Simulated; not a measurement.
# Calculated records

```xyz
3
Lattice="3.535 0.000 0.000 -1.768 3.061 0.000 0.000 0.000 17.490" Properties=species:S:1:pos:R:3 subject="NiSe2 (model structure) sheet: optical absorption" method="DFT, PBE, plane-wave PAW, default files, scalar-relativistic, independent-particle optical response without local fields (and 2 further levels or steps)" program="unnamed code" settings_of_one_run="response mesh 15×15×1, line width 0.1 eV, cutoff 420 eV, Gaussian occupations, smearing width 0.02 eV, geometry relaxed" cost="3 runs, 57 s in all on 4 threads of Arm Neoverse V2, shared host (the runs of this entry)" notes="Values taken over the cell’s volume include its vacuum. Excitons and phonon-assisted transitions are missing, and so are local fields; PBE gaps are as a rule too small, which pulls the onset down and the polarisability up. The run has no spin polarisation. A start with parallel moments lost them; other magnetic orders weren’t tried." gap_on_the_path="0.178 eV" static_polarisability_along_x="19.9 Å" onset_0p5_absorbance_or_the_direct_gap_if_higher="0.638 eV" strongest_absorbance_peak="1.09 eV" peak_absorbance="18.6 %"
Se    0.000    0.000    9.989
Se    1.768    1.020    7.501
Ni    0.000    2.041    8.745
```

[Logs are printed without paths, hosts, clocks, repeated set-up lines and the standing remarks that a program may print on its own settings, such as how far it seeks lower states.]

[Hosts, paths, dates, database ids (printed as entryN), source tags and the programs' standing remarks are cut or masked in the printed files.]
